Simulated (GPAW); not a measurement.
# In2Cu: what the settings do to the optical spectrum

How far do the settings move the optical read-outs of In2Cu?

Calculated with GPAW 26.7.0; DFT, revPBE, plane-wave PAW (GPAW data sets), scalar-relativistic, RPA, optical limit.

### 1. The starting structure

Symmetry: I4/mcm, No. 140, tetragonal system. Conventional cell: a = 7.187 Å, b = 7.187 Å, c = 5.101 Å, α = 90.00°, β = 90.00°, γ = 90.00°. Nearest to In lie 2 Cu at 2.73 Å. Cu has 2 Cu at 2.55 Å and 4 In at 2.73 Å nearest. Farther neighbours are not listed.

### 2. Ground state

First the ground state: is it a metal or has it a gap?

This step: DFT, revPBE, plane-wave PAW (GPAW data sets), scalar-relativistic, ground state (GPAW 26.7.0).

Input file gs.py:

```python
from ase import Atoms
from ase.dft.bandgap import bandgap
from gpaw import GPAW, PW, FermiDirac

atoms = Atoms(['In', 'In', 'In', 'In', 'Cu', 'Cu'],
              cell=[[-3.59326900, 3.59326900, 2.55047000],
                    [3.59326900, -3.59326900, 2.55047000],
                    [3.59326900, 3.59326900, -2.55047000]],
              scaled_positions=[[0.65287050, 0.84712950, 0.50000000],
                                [0.34712950, 0.15287050, 0.50000000],
                                [0.84712950, 0.34712950, 0.19425900],
                                [0.15287050, 0.65287050, 0.80574100],
                                [0.50000000, 0.50000000, 0.00000000],
                                [0.00000000, 0.00000000, 0.00000000]],
              pbc=[True, True, True])
atoms.calc = GPAW(mode=PW(450), xc='revPBE', kpts={'size': (6, 6, 6), 'gamma': True},
                  occupations=FermiDirac(0.05), maxiter=150, txt='gs.txt')
print('energy (eV)', atoms.get_potential_energy())
print('Fermi level (eV)', atoms.calc.get_fermi_level())
print('valence electrons', atoms.calc.get_number_of_electrons())
print('gap (eV)', bandgap(atoms.calc, output=None)[0])
print('direct gap (eV)', bandgap(atoms.calc, direct=True, output=None)[0])
atoms.calc.write('gs.gpw')
```

Launch:

```
$ OMP_NUM_THREADS=1 python gs.py
```

Numbers of over 12 decimals in the logs are rounded to 6 here.

Log:

```text
__  _  _
 | _ |_)|_||  |
 |__||  | ||/\| - 26.7.0

Versions:
  Python: 3.12.14
  ASE:    3.29.0
  Numpy:  2.5.5
  Scipy:  1.18.1
  Libxc:  7.0.0

Input parameters:
  mode=PW(ecut=450.000000),
  kpts=MonkhorstPack(size=(6, 6, 6), gamma=True),
  maxiter=150,
  occupations=Occupations(name='fermi-dirac', width=0.05, fixmagmom=False),
  xc=XC(name='revPBE')

Diagonalizing LCAO Hamiltonian
Converting LCAO to pw mode

[...]
|          0 |        -7.650 |     2.000 |
|        ... |               |           |
|         29 |         4.214 |     2.000 |
|         30 |         4.255 |     2.000 |
[...]
|         44 |        10.820 |     0.000 |
|        ... |               |           |
|         48 |        17.878 |     0.000 |

No gap
No difference between direct/indirect transitions

--- standard output ---
energy (eV) -15.489136
Fermi level (eV) 7.052963
valence electrons 74.0
gap (eV) 0.0
direct gap (eV) 0.0
[key lines of the parts left out:]
Converged in 12 steps
Free energy:     -15.500449
dipole moment: (-15.557972, -15.557972, -0.000002)  # |e|*Ang
```

Wall time 2.1 min (1 thread of Arm Neoverse V2, shared host); peak memory 0.27 GiB.

Numbers from this step:

| Item | Value |
| --- | --- |
| energy | -15.49 eV |
| Fermi energy | 7.053 eV |
| electrons | 74 |

There are states at the Fermi level within the smearing, so the occupations stay smeared and the carriers get a Drude term.

### 3. Bands for the response

At the fixed density, many empty bands are solved on the mesh of the response, since the spectrum sums over them.

This step: DFT, revPBE, plane-wave PAW (GPAW data sets), scalar-relativistic, bands at fixed density (GPAW 26.7.0).

Input file nscf.py:

```python
from ase.dft.bandgap import bandgap
from gpaw import GPAW, FermiDirac

calc = GPAW('gs.gpw').fixed_density(kpts={'size': (8, 8, 8), 'gamma': True}, nbands=86, convergence={'bands': 80},
                                    occupations=FermiDirac(0.05), txt='nscf.txt')
print('gap (eV)', bandgap(calc, output=None)[0])
print('direct gap (eV)', bandgap(calc, direct=True, output=None)[0])
print('top band over the Fermi level (eV)', min(calc.get_eigenvalues(kpt=k)[79] for k in range(len(calc.get_ibz_k_points()))) - calc.get_fermi_level())
calc.write('full.gpw', mode='all')
```

Launch:

```
$ OMP_NUM_THREADS=1 python nscf.py
```

Log:

```text
Diagonalizing LCAO Hamiltonian
Converting LCAO to pw mode
convergence criteria:
- Maximum integral of absolute [eigenst]ate change: 4e-08 eV^2 / valence electron
maximum number of iterations: 150

SCF iterations
|iter     |      energy | eigst |  dens |
|iter:   1||             | +3.02 |       |
|iter:   2||             | +1.74 |       |
|iter:   3||             | +0.93 |       |
[...]
|iter:  21||             | -7.06 |       |
|iter:  22||             | -7.35 |       |
|iter:  23||             | -7.65c|       |
SCF steps: 23
  __  _  _
 | _ |_)|_||  |
 |__||  | ||/\| - 26.7.0

Versions:
  Python: 3.12.14
  ASE:    3.29.0
  Numpy:  2.5.5
  Scipy:  1.18.1
  Libxc:  7.0.0

Input parameters:
  mode=PW(ecut=450.000000),
  convergence={'bands': 80},
  gpts=array([28, 28, 28]),
  kpts=MonkhorstPack(size=(8, 8, 8), gamma=True),
  maxiter=150,
  nbands=86,
  occupations=Occupations(name='fermi-dirac', width=0.05, fixmagmom=False),
  parallel={},
  xc=XC(name='revPBE')

--- standard output ---
gap (eV) 0.0
direct gap (eV) 0.0
top band over the Fermi level (eV) 20.732611
```

Run time: 12 min. Hardware: 1 thread; peak memory 0.56 GiB.

### 4. Dielectric function, RPA

Local fields let the induced charge screen the field inside the cell, which as a rule lowers ε, most along directions where the density is uneven.

This step: DFT, revPBE, plane-wave PAW (GPAW data sets), scalar-relativistic, RPA, optical limit (GPAW 26.7.0).

Input file df.py:

```python
from gpaw.response.df import DielectricFunction

df = DielectricFunction('full.gpw', frequencies={'type': 'nonlinear', 'domega0': 0.03, 'omega2': 8},
                        ecut=50,
                        eta=0.1,
                        nbands=80,
                        rate=0.05,
                        txt='df.txt')
for direction in ['x', 'z']:
    df.get_dielectric_function(xc='RPA', direction=direction, filename=f'df_{direction}.csv')
```

Launch:

```
$ OMP_NUM_THREADS=1 python df.py
```

Log:

```text
Using integrator: PointIntegrator
NonLinearFrequencyDescriptor(from 0.000 to 38.575 eV, 430 points)
Nonperiodic BCs:  [False False False]
Using integrator: PointIntegrator
NonLinearFrequencyDescriptor(from 0.000 to 38.575 eV, 430 points)
Nonperiodic BCs:  [False False False]
Using integrator: PointIntegrator

Calculating chi0 body with:
    Ground state adapter containing:
    Number of spins: 1
    Number of kpoints: 512
    Number of irreducible kpoints: 78
    Number of completely occupied states: 34
    Number of partially occupied states: 40

[...]
Integral kind: spectral function wings

Calculating drude chi0 with:
    Number of frequency points:430
    Plasma frequency decay rate: 0.05 eV

    Ground state adapter containing:
    Number of spins: 1
    Number of kpoints: 512
    Number of irreducible kpoints: 78
    Number of completely occupied states: 34
    Number of partially occupied states: 40

Symmetries of q_c:
    Direct symmetries (Uq -> q): 8
    Indirect symmetries (TUq -> q): 0
In total 8 allowed symmetries.

78 groups of equivalent kpoints. 84.765625% reduction.

Integral kind: intraband
Plasma frequency:
[[6.45-0.j 0.  -0.j 0.  +0.j]
 [0.  +0.j 6.45-0.j 0.  -0.j]
 [0.  +0.j 0.  -0.j 7.06+0.j]]
```

The job ended after 2.2 min (1 thread; peak memory 0.49 GiB).

This step gave:

```
centre of weight of the strongest loss peak in the window : 11.54 eV
```

The Im ε has structure finer than the step of the table below, so its rows give means over 0.5 eV, whole bins alone (the curve runs from 0.305 to 15.0 eV). Peaks (eV: height): E ∥ x 0.78: 125.

Sum at mesh points, not converged in k. Table of Im ε by photon energy; means over each step:

| photon energy (eV) | E ∥ x | E ∥ z |
| --- | --- | --- |
| 1.0 | 82.0 | 83.5 |
| 1.5 | 35.7 | 33.9 |
| 2.0 | 17.4 | 13.1 |
| 2.5 | 9.65 | 7.97 |
| 3.0 | 6.31 | 5.36 |
| 3.5 | 4.97 | 4.41 |
| 4.0 | 3.73 | 2.89 |
| 4.5 | 2.73 | 2.26 |
| 5.0 | 2.03 | 1.77 |
| 5.5 | 1.67 | 1.62 |
| 6.0 | 1.30 | 1.15 |
| 6.5 | 0.997 | 1.00 |
| 7.0 | 0.841 | 0.877 |
| 7.5 | 0.753 | 0.753 |
| 8.0 | 0.595 | 0.546 |
| 8.5 | 0.447 | 0.438 |
| 9.0 | 0.383 | 0.378 |
| 9.5 | 0.313 | 0.306 |
| 10.0 | 0.284 | 0.316 |
| 10.5 | 0.250 | 0.280 |
| 11.0 | 0.247 | 0.246 |
| 11.5 | 0.215 | 0.255 |
| 12.0 | 0.222 | 0.246 |
| 12.5 | 0.219 | 0.235 |
| 13.0 | 0.215 | 0.253 |
| 13.5 | 0.222 | 0.237 |
| 14.0 | 0.239 | 0.235 |
| 14.5 | 0.293 | 0.302 |

### 5. Local-field cutoff, 100 eV

The size of the dielectric matrix is changed.

Input file df.py:

```python
from gpaw.response.df import DielectricFunction

df = DielectricFunction('full.gpw', frequencies={'type': 'nonlinear', 'domega0': 0.03, 'omega2': 8},
                        ecut=100,
                        eta=0.1,
                        nbands=80,
                        rate=0.05,
                        txt='df.txt')
for direction in ['z']:
    df.get_dielectric_function(xc='RPA', direction=direction, filename=f'df_{direction}.csv')
```

Launch:

```
$ OMP_NUM_THREADS=1 python df.py
```

Log:

```text
Using integrator: PointIntegrator
NonLinearFrequencyDescriptor(from 0.000 to 38.575 eV, 430 points)
Nonperiodic BCs:  [False False False]
Using integrator: PointIntegrator
NonLinearFrequencyDescriptor(from 0.000 to 38.575 eV, 430 points)
Nonperiodic BCs:  [False False False]
Using integrator: PointIntegrator

Calculating chi0 body with:
    Ground state adapter containing:
    Number of spins: 1
    Number of kpoints: 512
    Number of irreducible kpoints: 78
    Number of completely occupied states: 34
    Number of partially occupied states: 40

[...]
Integral kind: spectral function wings

Calculating drude chi0 with:
    Number of frequency points:430
    Plasma frequency decay rate: 0.05 eV

    Ground state adapter containing:
    Number of spins: 1
    Number of kpoints: 512
    Number of irreducible kpoints: 78
    Number of completely occupied states: 34
    Number of partially occupied states: 40

Symmetries of q_c:
    Direct symmetries (Uq -> q): 8
    Indirect symmetries (TUq -> q): 0
In total 8 allowed symmetries.

78 groups of equivalent kpoints. 84.765625% reduction.

Integral kind: intraband
Plasma frequency:
[[6.45-0.j 0.  -0.j 0.  +0.j]
 [0.  +0.j 6.45-0.j 0.  -0.j]
 [0.  +0.j 0.  -0.j 7.06+0.j]]
```

Wall time 2.9 min (1 thread); peak memory 2.1 GiB.

Read-outs, printed or worked out from the files:

* centre of weight of the main loss peak, E along z: 11.73 eV

The runs together. The Im ε by photon energy; read off at these points:

| photon energy (eV) | base run | local-field cutoff, 100 eV |
| --- | --- | --- |
| 0.5 | 219 | 219 |
| 1.0 | 74.5 | 74.5 |
| 1.5 | 33.2 | 33.2 |
| 2.0 | 12.3 | 12.3 |
| 2.5 | 7.35 | 7.35 |
| 3.0 | 5.22 | 5.22 |
| 3.5 | 4.68 | 4.68 |
| 4.0 | 2.71 | 2.71 |
| 4.5 | 2.20 | 2.20 |
| 5.0 | 1.80 | 1.79 |
| 5.5 | 1.74 | 1.74 |
| 6.0 | 1.11 | 1.11 |
| 6.5 | 1.01 | 1.01 |
| 7.0 | 0.847 | 0.847 |
| 7.5 | 0.764 | 0.764 |
| 8.0 | 0.551 | 0.551 |
| 8.5 | 0.449 | 0.448 |
| 9.0 | 0.383 | 0.382 |
| 9.5 | 0.293 | 0.293 |
| 10.0 | 0.315 | 0.314 |
| 10.5 | 0.286 | 0.286 |
| 11.0 | 0.257 | 0.257 |
| 11.5 | 0.251 | 0.251 |
| 12.0 | 0.243 | 0.243 |
| 12.5 | 0.236 | 0.235 |
| 13.0 | 0.256 | 0.255 |
| 13.5 | 0.236 | 0.237 |
| 14.0 | 0.233 | 0.233 |
| 14.5 | 0.295 | 0.294 |

### 6. Tetrahedron sum

Another way to do the sum over the zone.

Input file df.py:

```python
from gpaw.response.df import DielectricFunction

df = DielectricFunction('full.gpw', frequencies={'type': 'nonlinear', 'domega0': 0.03, 'omega2': 8},
                        ecut=50,
                        eta=0.1,
                        nbands=80,
                        integrationmode='tetrahedron integration',
                        rate=0.05,
                        txt='df.txt')
for direction in ['x']:
    df.get_dielectric_function(xc='RPA', direction=direction, filename=f'df_{direction}.csv')
```

Launch:

```
$ OMP_NUM_THREADS=1 python df.py
```

Log:

```text
Using integrator: TetrahedronIntegrator

--- standard output ---
[traceback left out]
ValueError: The ground state k-point grid does not include all vertices of the IBZ. Please use optimal_monkhorst_pack_grid(..., contains_ibz_vertices=True) from gpaw.bztools to generate your k-point grid.
```

It took 1 s on 1 thread; peak memory 0.16 GiB.

The run ended with an error.

The program's message: “ValueError: The ground state k-point grid does not include all vertices of the IBZ. Please use optimal_monkhorst_pack_grid(..., contains_ibz_vertices=True) from gpaw.bztools to generate your k-point g …”

### 7. Broadening, 0.02 eV

Only the lines' width or shape changes, not the transitions.

df.py: that of step 6 with these lines changed.

```diff
@@ -4,5 +4,4 @@
                         ecut=50,
-                        eta=0.1,
+                        eta=0.02,
                         nbands=80,
-                        integrationmode='tetrahedron integration',
                         rate=0.05,
```

Launch:

```
$ OMP_NUM_THREADS=1 python df.py
```

Log:

```text
Using integrator: PointIntegrator
NonLinearFrequencyDescriptor(from 0.000 to 38.575 eV, 430 points)
Nonperiodic BCs:  [False False False]
Using integrator: PointIntegrator
NonLinearFrequencyDescriptor(from 0.000 to 38.575 eV, 430 points)
Nonperiodic BCs:  [False False False]
Using integrator: PointIntegrator

Calculating chi0 body with:
    Ground state adapter containing:
    Number of spins: 1
    Number of kpoints: 512
    Number of irreducible kpoints: 78
    Number of completely occupied states: 34
    Number of partially occupied states: 40

[...]
Integral kind: spectral function wings

Calculating drude chi0 with:
    Number of frequency points:430
    Plasma frequency decay rate: 0.05 eV

    Ground state adapter containing:
    Number of spins: 1
    Number of kpoints: 512
    Number of irreducible kpoints: 78
    Number of completely occupied states: 34
    Number of partially occupied states: 40

Symmetries of q_c:
    Direct symmetries (Uq -> q): 8
    Indirect symmetries (TUq -> q): 0
In total 8 allowed symmetries.

78 groups of equivalent kpoints. 84.765625% reduction.

Integral kind: intraband
Plasma frequency:
[[6.45-0.j 0.  -0.j 0.  +0.j]
 [0.  +0.j 6.45-0.j 0.  -0.j]
 [0.  +0.j 0.  -0.j 7.06+0.j]]
```

Wall time 1.9 min (1 thread); peak memory 0.49 GiB.

This step gave:

```
centre of weight of the strongest loss peak in the window : 11.53 eV
```

The Im ε has structure finer than the step of the table below, so its rows give means over 0.5 eV, whole bins alone (the curve runs from 0.305 to 15.0 eV). Peaks (eV: height): base run 0.78: 125; broadening, 0.02 eV 0.34: 415, 0.81: 207.

The runs together. Im ε against photon energy; means over each step:

| photon energy (eV) | base run | broadening, 0.02 eV |
| --- | --- | --- |
| 1.0 | 82.0 | 92.5 |
| 1.5 | 35.7 | 34.5 |
| 2.0 | 17.4 | 16.9 |
| 2.5 | 9.65 | 8.96 |
| 3.0 | 6.31 | 5.74 |
| 3.5 | 4.97 | 4.71 |
| 4.0 | 3.73 | 3.53 |
| 4.5 | 2.73 | 2.58 |
| 5.0 | 2.03 | 1.88 |
| 5.5 | 1.67 | 1.61 |
| 6.0 | 1.30 | 1.22 |
| 6.5 | 0.997 | 0.912 |
| 7.0 | 0.841 | 0.793 |
| 7.5 | 0.753 | 0.724 |
| 8.0 | 0.595 | 0.555 |
| 8.5 | 0.447 | 0.407 |
| 9.0 | 0.383 | 0.357 |
| 9.5 | 0.313 | 0.280 |
| 10.0 | 0.284 | 0.263 |
| 10.5 | 0.250 | 0.228 |
| 11.0 | 0.247 | 0.235 |
| 11.5 | 0.215 | 0.196 |
| 12.0 | 0.222 | 0.210 |
| 12.5 | 0.219 | 0.204 |
| 13.0 | 0.215 | 0.202 |
| 13.5 | 0.222 | 0.209 |
| 14.0 | 0.239 | 0.225 |
| 14.5 | 0.293 | 0.278 |

The centre of weight of the strongest loss peak stays at 11.5 eV, at about the same cost with the bands' step included (this step alone took 1.9 min, against 2.2 min). The two runs hold different numbers of directions, so their times don't compare closely.

### 8. Results

```
centre of weight of the strongest loss peak in the window, first axis : 11.5 eV
```

In words: The centre of weight of the loss peak changes by under 1 % in “broadening, 0.02 eV”. The carriers' damping of 0.05 eV is typed, not computed; it shapes the response at the lowest energies. Spin-orbit coupling is left out although heavy atoms are present. In this version of GPAW the matrix elements of the optical limit are incomplete, which can lower ε − 1 by up to a tenth where first-row anions or d states rule, and shift it by more in d metals. GPAW's carrier term has the form −ωp²/(ω + i·rate)², which damps like twice the rate and fails at low energy, so the curves leave the lowest energies out. In the base run the sum runs over mesh points 0.19 Å⁻¹ apart with no interpolation, so peaks are partly noise of the mesh, and the Drude plasma energy, a sum over the Fermi surface, isn't converged. Besides steps told in other documents, this task had 1 step that the program refused or didn't finish; those not told in a step above aren't shown.

[Machine, clock and banner lines and Python warnings are left out of the logs.]

[Logs are printed without paths, hosts, clocks, repeated set-up lines and the standing remarks that a program may print on its own settings, such as how far it seeks lower states.]

[Hosts, paths, dates, database ids (printed as entryN), source tags and the programs' standing remarks are cut or masked in the printed files.]
